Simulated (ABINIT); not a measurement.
## RbCl (Pm-3m): G0W0 in ABINIT against the bands in the self-energy

Aim: move the bands in the self-energy of a G0W0 run on RbCl (Pm-3m) over a wide range.

Program: ABINIT 10.8.3. Level of theory: LDA and many-body steps on it, plane waves. Results are calculated unless marked as measured.

Report form: the programs' logs are mostly left out.

## Step 1: Set-up

Symmetry: Pm-3m, No. 221, cubic system. The conventional cell has a = 3.936 Å, b = 3.936 Å, c = 3.936 Å, α = 90.00°, β = 90.00°, γ = 90.00°. Nearest to Rb lie 8 Cl at 3.41 Å. Nearest to Cl lie 8 Rb at 3.41 Å. Farther neighbours and most contacts between anions are not listed.

The cell and positions are those that the Materials Project relaxed with its own functionals (PBE, PBE+U or r2SCAN), kept fixed. This is not the form that RbCl usually takes at ambient conditions.

## Step 2: Screening, 2×2×2 mesh, 107 bands, screening to 176.9 eV

This step: ABINIT 10.8.3; RPA screening on LDA, plane waves, norm-conserving pseudopotentials.

The RPA dielectric matrix is built and inverted for each q.

run.abi

```
acell 3*1.0 Angstrom
rprim 
  3.935970510000 0.000000000000 0.000000000000
  0.000000000000 3.935970510000 0.000000000000
  0.000000000000 0.000000000000 3.935970510000
ntypat 2
znucl 37 17
natom 2
typat 1 2
xred 
  0.000000000000 0.000000000000 0.000000000000
  0.500000000000 0.500000000000 0.500000000000
pp_dirpath "pseudos"
pseudos "Rb.upf, Cl.upf"
ecut 24
ngkpt 2 2 2
nshiftk 1
shiftk 0 0 0
kptopt 1
chksymbreak 0
istwfk *1
occopt 1
irdwfk 1
optdriver 3
nband 107
ecuteps 6.5
inclvkb 2
awtr 1
symchi 1
indata_prefix "in"
outdata_prefix "out"
tmpdata_prefix "tmp"
```

On the command line:

```bash
$ OMP_NUM_THREADS=1 mpirun -n 4 abinit run.abi > log
```

The job ended after 3.6 s (4 MPI ranks of Arm Neoverse V2, shared host; peak memory 0.45 GiB; 14 s of CPU time).

Numbers from this step:

```
ε∞ with local fields, on this mesh, along the program's q direction : 3.130
the same without local fields                                       : 3.624
plasma frequency                                                    : 19.02 eV
plane waves in the screening matrix                                 : 341
```

Local fields lower ε∞ by 14 %. On a Γ-centred mesh this coarse the value itself is usually too large, while a short band sum pulls it down.

## Step 3: 16 bands

This step: G0W0 on LDA, plane waves, norm-conserving pseudopotentials.

Edit run.abi of step 2 so:

```diff
@@ -23,8 +23,17 @@
 irdwfk 1
-optdriver 3
-nband 107
+optdriver 4
+nband 16
+gwcalctyp 0
+ecutsigx 24
+symsigma 1
+nkptgw 2
+kptgw 
+  0.5000000000 0.5000000000 0.0000000000
+  0.0000000000 0.0000000000 0.0000000000
+bdgw 
+  6 10
+  6 11
 ecuteps 6.5
-inclvkb 2
-awtr 1
-symchi 1
+irdscr 1
+ppmodel 1
 indata_prefix "in"
```

Wall time 3 s (4 MPI ranks); peak memory 0.14 GiB.

This step gave:

```
G0W0 gap on the points computed              : 6.834 eV
starting gap on the mesh                     : 4.524 eV
k of the valence top                         : 0.5, 0.5, 0
k of the conduction bottom                   : 0, 0, 0
Z at the valence top                         : 0.817
Z at the conduction bottom                   : 0.868
least direct G0W0 gap on the computed points : 6.942 eV
```

## Step 4: 33 bands

The self-energy is evaluated for the states that the input lists, and the levels follow from it, in one-shot runs by the linearised quasiparticle equation.

Edit run.abi of step 3 so:

```diff
@@ -24,3 +24,3 @@
 optdriver 4
-nband 16
+nband 33
 gwcalctyp 0
```

It took 4.1 s on 4 MPI ranks; peak memory 0.48 GiB.

This step gave:

- G0W0 gap on the points computed: 7.213 eV
- starting gap on the mesh: 4.524 eV
- k of the valence top: 0.5, 0.5, 0
- k of the conduction bottom: 0, 0, 0
- Z at the valence top: 0.801
- Z at the conduction bottom: 0.856
- least direct G0W0 gap on the computed points: 7.303 eV

The gap on the mesh goes from 4.52 eV to 7.21 eV, a correction of +2.69 eV.

## Step 5: 66 bands

Edit run.abi of step 4 so:

```diff
@@ -24,3 +24,3 @@
 optdriver 4
-nband 33
+nband 66
 gwcalctyp 0
```

Wall time 6 s (4 MPI ranks); peak memory 0.49 GiB.

Numbers from this step:

```
G0W0 gap on the points computed              : 7.307 eV
starting gap on the mesh                     : 4.524 eV
k of the valence top                         : 0.5, 0.5, 0
k of the conduction bottom                   : 0, 0, 0
least direct G0W0 gap on the computed points : 7.397 eV
```

Against the run before, the gap moves by +0.094 eV.

## Step 6: 107 bands

Edit run.abi of step 5 so:

```diff
@@ -24,3 +24,3 @@
 optdriver 4
-nband 66
+nband 107
 gwcalctyp 0
```

It took 8.3 s on 4 MPI ranks; peak memory 0.55 GiB; 33 s of CPU time.

This step gave:

```yaml
g0w0_gap_on_the_points_computed: 7.369 eV
starting_gap_on_the_mesh: 4.524 eV
k_of_the_valence_top: 0.5, 0.5, 0
k_of_the_conduction_bottom: 0, 0, 0
least_direct_g0w0_gap_on_the_computed_points: 7.458 eV
```

Against the run before, the gap moves by +0.062 eV.

## Step 7: Side by side

Times are wall times on 4 MPI ranks of Arm Neoverse V2, shared host, good to a factor of about two. A run's time includes the screening step that it read.

```
      run   mesh  bands  screening cutoff (eV)  DFT gap (eV)  gap on the mesh (eV)  direct (eV)  ε∞ used   time
 16 bands  2×2×2     16                  176.9         4.524                 6.834        6.942     3.13  6.6 s
 33 bands  2×2×2     33                  176.9         4.524                 7.213        7.303     3.13  7.7 s
 66 bands  2×2×2     66                  176.9         4.524                 7.307        7.397     3.13  9.6 s
107 bands  2×2×2    107                  176.9         4.524                 7.369        7.458     3.13   12 s
```

## Step 8: Results

| Property | Result |
| --- | --- |
| 16 bands | 6.834 eV |
| 33 bands | 7.213 eV |
| 66 bands | 7.307 eV |
| 107 bands | 7.369 eV |
| known limits | not at the basis limit; no spin-orbit coupling; coarse k mesh |

In words: The setting moved: bands in the self-energy. From 16 bands to 107 bands the gap moves by +0.53 eV. The last step still moves it by +0.062 eV. Bands and screening cutoff are coupled, so a series along one setting does not show full convergence. Bands and cutoff are finite, so the gap is not at the basis limit. The miss can reach some tenths of an eV and take either sign; the mesh is an error of its own. In the G0W0 runs levels were corrected at 2 k points alone, so a gap called «on the mesh» is the least over those, and an edge elsewhere would be missed. The 2×2×2 mesh is coarse for this cell, which bears on the long-range parts of exchange and screening. The many-body steps are scalar-relativistic: spin-orbit coupling is not in them.

[Paths, hosts, dates, memory and timing lines, banners, echoed tables and standing remarks are left out of the program output.]

[Logs are printed without paths, hosts, clocks, repeated set-up lines and the standing remarks that a program may print on its own settings, such as how far it seeks lower states.]

[Runs of the session that timed out or met a known fault of the program may be left out.]

[Hosts, paths, dates, database ids (printed as entryN), source tags and the programs' standing remarks are cut or masked in the printed files.]

[G0W0 gaps are taken among the corrected bands and points alone; a level outside them can change the order at an edge.]

[Where the unnamed code stands beside ABINIT at settings called matched, ABINIT's density can come from a denser mesh and the files from another edition; pairs whose starting gaps differed by over 0.03 eV were left out, so agreement reads better than it is.]
